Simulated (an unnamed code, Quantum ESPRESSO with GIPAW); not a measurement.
# Shieldings and field gradients in InF3

Aim: the magnetic shielding tensor of every site in InF3 and the field gradients at its nuclei.

What was measured: 19F isotropic shift -209.2 ppm, in “NMR shieldings from density functional perturbation theory: GIPAW versus all-electron calculations” (2016; arXiv:1609.03770), quoting earlier work. 19F isotropic shift -206.2 ppm, in “NMR parameters in alkali, alkaline earth and rare earth fluorides from first principle calculations” (2011; arXiv:1105.1645), quoting earlier work. Shifts are on the scales named with the reference lines below.

Main program and level: Quantum ESPRESSO with GIPAW 8.0dev (patched build); DFT, PBEsol, plane-wave PAW (pslibrary 1.0.0 recipes), scalar-relativistic, GIPAW; a patched development version of the program.

Report form: the programs' logs are mostly left out.

**1. Starting point**

It takes space group R-3c (No. 167, trigonal). The conventional cell has a = 5.410 Å, b = 5.410 Å, c = 14.378 Å, α = 90.00°, β = 90.00°, γ = 120.00°. In has 6 F at 2.08 Å nearest. Nearest to F lie 2 In at 2.08 Å. Farther neighbours and most contacts between anions are not listed.

The cell is an entry of the Crystallography Open Database.

This structure had its atoms relaxed beforehand (DFT, PBEsol, plane-wave PAW, default files (PAW set soft_2), scalar-relativistic, the unnamed code), starting from the database entry, since shieldings follow bond lengths closely.

**2. Self-consistent run**

The shielding is a linear response of the occupied states, which this run provides. It is converged far beyond what an energy needs, since the response uses the wavefunctions themselves. No empty states are asked for: the response is solved without them. The mesh has a spacing of 0.29 Å⁻¹ at most. The PAW files were made with ld1.x from the pslibrary 1.0.0 recipes, with GIPAW reconstruction switched on (the recipe of F slightly mended, as the packaged one fails to give a sound file).

Input file run_scf.py:

```python
from ase import Atoms
from ase.calculators.espresso import Espresso, EspressoProfile

atoms = Atoms(
    ['In', 'In', 'F', 'F', 'F', 'F', 'F', 'F'],
    cell=[
        [2.70515000, 1.56181908, 4.79250000],
        [-2.70515000, 1.56181908, 4.79250000],
        [0.00000000, -3.12363816, 4.79250000],
    ],
    scaled_positions=[
        [0.00000000, -0.00000000, 0.00000000],
        [0.50000000, 0.50000000, 0.50000000],
        [0.87375405, 0.25000000, 0.62624595],
        [0.25000000, 0.62624595, 0.87375405],
        [0.62624595, 0.87375405, 0.25000000],
        [0.12624595, 0.75000000, 0.37375405],
        [0.75000000, 0.37375405, 0.12624595],
        [0.37375405, 0.12624595, 0.75000000],
    ],
    pbc=True,
)
atoms.calc = Espresso(
    profile=EspressoProfile(command='mpirun -np 4 pw.x -nk 4', pseudo_dir='./'),
    pseudopotentials={
        'In': 'In.pbesol-dn-kjpaw_psl.1.0.0-gipaw.UPF',
        'F': 'F.pbesol-n-kjpaw_psl.1.0.0-gipaw.UPF',
    },
    input_data={
        'control': {'calculation': 'scf', 'prefix': 'x', 'outdir': './tmp/'},
        'system': {'ecutwfc': 55, 'ecutrho': 330, 'nbnd': 34},
        'electrons': {'conv_thr': 1.0e-10, 'mixing_beta': 0.7, 'electron_maxstep': 100},
    },
    kpts=(5, 5, 5),
    koffset=(0, 0, 0),
)
print('energy', atoms.get_potential_energy(), 'eV')
```

ASE writes espresso.pwi from it and starts pw.x, whose log goes to espresso.pwo.

Input file espresso.pwi:

```
&CONTROL
   calculation      = 'scf'
   outdir           = './tmp/'
   prefix           = 'x'
   pseudo_dir       = './'
/
&SYSTEM
   nbnd             = 34
   ecutwfc          = 55
   ecutrho          = 330
   ntyp             = 2
   nat              = 8
   ibrav            = 0
/
&ELECTRONS
   electron_maxstep = 100
   conv_thr         = 1e-10
   mixing_beta      = 0.7
/
&IONS
/
&CELL
/
&FCP
/
&RISM
/
ATOMIC_SPECIES
In 114.818 In.pbesol-dn-kjpaw_psl.1.0.0-gipaw.UPF
F 18.998403163 F.pbesol-n-kjpaw_psl.1.0.0-gipaw.UPF

K_POINTS automatic
5 5 5  0 0 0

CELL_PARAMETERS angstrom
2.70515000000000 1.56181908000000 4.79250000000000
-2.70515000000000 1.56181908000000 4.79250000000000
0.00000000000000 -3.12363816000000 4.79250000000000

ATOMIC_POSITIONS angstrom
In 0.0000000000 0.0000000000 0.0000000000  
In 0.0000000000 0.0000000000 7.1887500000  
F 1.6873482684 -0.2010652304 8.3868750000  
F -1.0178017316 -1.3607538496 8.3868750000  
F -0.6695465367 1.5618190800 8.3868750000  
F -1.6873482684 0.2010652304 5.9906250000  
F 1.0178017316 1.3607538496 5.9906250000  
F 0.6695465367 -1.5618190800 5.9906250000
```

The run is started by

```console
python run_scf.py
```

It converged in 11 cycles to an estimated accuracy of 3e-13 Ry, on 19 irreducible k-points.

**3. Magnetic response**

The job finds the current that a weak uniform field induces (applied as a long wave, q_gipaw) and the field that this current makes at each nucleus. On atoms with p or d valence electrons much of the paramagnetic part arises close to the nucleus, where the PAW partial waves rebuild the true states. pawproj makes the reconstruction use the PAW data sets' own projectors.

Input file nmr.in:

```
&inputgipaw
  job = 'nmr'
  prefix = 'x'
  tmp_dir = './tmp/'
  restart_mode = 'from_scratch'
  verbosity = 'low'
  q_gipaw = 0.01
  spline_ps = .true.
  conv_threshold = 1.0d-14
  use_nmr_macroscopic_shape = .false.
  pawproj(1) = .true.
  pawproj(2) = .true.
/
```

The run is started by

```console
mpirun -np 4 gipaw.x -in nmr.in > nmr.out
```

The f-sum rule is met to 0.016 of 56.1 (0.03 %). Converged shieldings require that this miss be small, but a small miss does not prove them. gipaw.x warns that with these symmetry operations the susceptibility and the shape term are unreliable; the other terms are not touched.

From the symmetric part of each tensor, with principal values σ11 ≤ σ22 ≤ σ33: σ_iso is their mean, the span is σ33 − σ11 and the skew 3(σ_iso − σ22)/span. (gipaw.x prints an anisotropy in another convention.)

```
site  atom no.  atoms in cell  σ_iso (ppm)  span (ppm)  skew
  In         1              2         3613           4  1.00
   F         3              6        342.5        92.0  0.80
```

The macroscopic shape term is switched off. For a spherical sample the valence susceptibility of this run would add about 8 ppm to every site, a rough estimate, since the susceptibility converges slowly and lacks part of the PAW terms, above all in hexagonal and trigonal cells. Differences within the crystal don't depend on it, but shieldings of different compounds can't be compared to better than a few ppm without it.

An axis of order three or more runs through In, so two principal values coincide and the skew is ±1. In this run the largest span is that of F (site symmetry 2), with principal values 308.7, 318.0 and 400.7 ppm.

How the isotropic values are made up (ppm). The core part is that of the free atom's core; bare is the current of the smooth valence states; the last two are what the PAW spheres add to the diamagnetic and the paramagnetic current:

```
site    core  bare  reconstruction, dia  reconstruction, para
  In  4925.0  81.5                102.8               -1496.5
   F   305.8  98.5                 43.0                -104.8
```

**4. Electric field gradients**

115In has a quadrupole moment, which couples to the field gradient and broadens the lines. The gradient is a property of the ground-state density and needs no response; it is taken from a second code that counts the whole PAW charge. C_Q = eQV_zz/h, with Q = 0.772 barn for 115In.

This step: DFT, PBEsol, plane-wave PAW, default files (PAW set soft_2), scalar-relativistic, field gradients (unnamed code), on the same atoms.

Input file input.yaml:

```yaml
crystal:
  lattice:
    - [2.70515, 1.5618190807, 4.7925]
    - [-2.70515, 1.5618190807, 4.7925]
    - [0.0, -3.1236381614, 4.7925]
  atoms:
    - { symbol: In, position: [0.0, 0.0, 0.0] }
    - { symbol: In, position: [0.5, 0.5, 0.5] }
    - { symbol: F, position: [0.8737540543, 0.25, 0.6262459457] }
    - { symbol: F, position: [0.25, 0.6262459457, 0.8737540543] }
    - { symbol: F, position: [0.6262459457, 0.8737540543, 0.25] }
    - { symbol: F, position: [0.1262459457, 0.75, 0.3737540543] }
    - { symbol: F, position: [0.75, 0.3737540543, 0.1262459457] }
    - { symbol: F, position: [0.3737540543, 0.1262459457, 0.75] }
kpoints:
  mp_grid: { grid: [5, 5, 5] }
scf:
  occupations: { method: fixed }
hamiltonian:
  xc: pbesol
output:
  forces: false
  stress: false
  efg: { quadrupole_moments_barn: { In: 0.772 } }
  write_density: true
  write_potential: true
  elf: true
  volumetric_format: npy
```

The run is started by

```console
dft run input.yaml --threads 4 --pin off --max-ram 8192MiB --backend cpu --events-out ev --progress --plain --runs-dir out
```

Wall time 1.7 s (4 threads); peak memory 0.51 GiB; 5.3 s of CPU time.

gipaw.x (job efg) gives them too; on PAW files it lacks the augmentation charge of neighbouring atoms. V_zz in 10²¹ V/m²:

```
site  unnamed  gipaw.x  η_Q, first  η_Q, second
  In  -0.567   -0.484        0.00         0.00
   F  13.073   14.818        0.26         0.25
```

Among gradients over 0.05 the ratio is farthest from one on In, by 15 %; the first column is used below.

Among nuclei of half-integer spin the second-order effect is largest for 115In on In (spin 9/2, C_Q -10.58 MHz): at 9.4 T it moves the centre of gravity of the MAS line by -20 ppm from δ_iso, and by a quarter of that at twice the field, by δ_Q = −(3/40)(C_Q/ν0)²(1 + η²/3)[I(I+1) − 3/4]/[I²(2I−1)²] × 10⁶ ppm with ν0 = 88.2 MHz.

**5. From shieldings to shifts**

A shielding is counted from the bare nucleus and a shift from a reference compound, with the opposite sign. A fitted line does better than one reference, as its slope takes up part of the functional's error.

To turn shieldings into shifts, lines fitted to measured solids are used. 19F: δ = (89.4 − σ) / 1.274, zero at CFCl3, fitted to 13 measured values, from BaF2, BaLiF3, CdF2, K3YF6, KF, LiF, MgF2, NaF and YF3 and others, with a scatter of 6.7 ppm r.m.s. (this compound left out) (CaF2, LaF3 and ScF3 fall off this line, as semilocal functionals put their cations' empty d or f shells too low, and are left out), on σ without the shape term. Kinds of site that fitted badly were split off after the misses were seen, so the scatter is that of the points kept.

Covalently bonded atoms count as neighbours within 1.18 times the sum of their radii. Otherwise a cation's neighbours lie within 1.2 times its shortest bond (1.3 for large cations, each anion's radius taken off where they differ), and an anion's are the cations that count it.

```
site  atom no.  atoms in cell  surroundings  bonds (Å)  δ_iso (ppm)  C_Q (MHz)   η_Q
  In         1              2          InF6      2.079            -     -10.58  0.00
   F         3              6  bound to In2      2.079       -198.7          -     -
```

Simulated spectrum, 19F MAS at 100 kHz, 11.7 T (468.9 MHz), lines broadened by 2 ppm; rigid lattice, with dipolar and J couplings left out: a single narrow line at -198.7 ppm.

Simulated spectrum: 115In static powder, 7.05 T (66.2 MHz), central transition to second order, lines broadened by 3.7 ppm; the axis counts ppm from the isotropic position of In, as −Δσ; rigid lattice, with dipolar and J couplings and satellite transitions left out.

offset (ppm), intensity and a bar:
```
     90.2       0.00 
     83.0       0.00 
     75.8       0.01 
     68.6       0.42 #############
     66.4       0.71 #####################
     62.0       0.41 ############
     54.8       0.27 ########
     47.6       0.22 #######
     41.0       0.19 ######
     33.8       0.17 #####
     26.6       0.16 #####
     20.0       0.15 #####
     12.8       0.14 ####
      5.6       0.14 ####
     -1.6       0.15 ####
     -8.2       0.18 #####
    -15.4       0.18 #####
    -22.6       0.18 #####
    -29.3       0.18 #####
    -36.5       0.18 #####
    -43.7       0.19 ######
    -50.3       0.19 ######
    -57.5       0.20 ######
    -64.7       0.21 ######
    -71.9       0.22 ######
    -78.5       0.23 #######
    -85.7       0.25 #######
    -92.9       0.28 ########
    -99.5       0.32 #########
   -106.7       0.39 ############
   -113.9       0.61 ##################
   -117.8       1.00 ##############################
   -120.5       0.43 #############
   -127.7       0.01 
   -134.9       0.00 
   -141.6       0.00
```

Most prominent maxima (ppm: height): 66.4: 0.71, -117.8: 1.00.

**6. Result**

Each row names what was changed: the structure as given shows what the relaxation did; another cutoff tests the basis; another mesh tests the sampling of the zone.

Changes of σ_iso (ppm) against the run above (PBEsol, cutoffs 55 and 330 Ry, mesh 5×5×5). A run is marked as doubtful where the f-sum miss passes 0.015 electrons, or that much for each three atoms in larger cells (with Tl, Pb, Hg, Bi or Sn a third of that, or a mesh spacing over 0.26 Å⁻¹), or where the susceptibility is unphysically large.

```
                           run  f-sum miss     In      F
            structure as given       0.017  -32.6  +10.6
cutoffs 40 and 320 Ry (marked)       0.087   -1.3   -0.0
mesh 3×3×3 (coarse on purpose)       0.022   -1.3   -2.9
```

The largest move is -32.6 ppm, on In, from structure as given.

**7. Against experiment**

```csv
quantity,site,measured,calculated,difference
19F isotropic shift (ppm),F,-209.2,-198.7,+10.5
19F isotropic shift (ppm),F,-206.2,-198.7,+7.5
```

**8. What came out**

```
19F shift                          : -198.7 ppm
115In shielding without shape term : 3613 ppm
115In size of C_Q                  : 10.58 MHz
```

What this shows: 19F has one site (bound to In2), with isotropic shift -198.7 ppm. Verdict on the shifts: 19F good, missed by 10.5 ppm at most, 1.6 times the scatter of its line. A finer mesh and a higher cutoff were not carried through on these files. The run with mesh 3×3×3 is off by 2.9 ppm on F. Spin-orbit coupling is missing, which matters for In and for the light atoms bound to such centres; it can also move field gradients at such atoms, by some per cent and up to a factor of two. The scalar-relativistic files are used with non-relativistic response operators, which weighs most on the heavy atoms' own shieldings. This build of gipaw.x prints that it is not audited and that its numbers are no references by themselves. It also reports spline_ps as false although the input sets it; why was not traced. Without spin-orbit coupling, gradients at and beside the heavy atoms are unsure. 1 further run of this session failed or came with warnings and is not shown (1 cut off at the time limit).

[Logs are printed without paths, hosts, clocks, repeated set-up lines and the standing remarks that a program may print on its own settings, such as how far it seeks lower states.]

[Hosts, paths, dates, database ids (printed as entryN), source tags and the programs' standing remarks are cut or masked in the printed files.]

[Where no reference line passes its bar on scatter, no shift is given, so a measured shift of this compound may stand uncompared.]
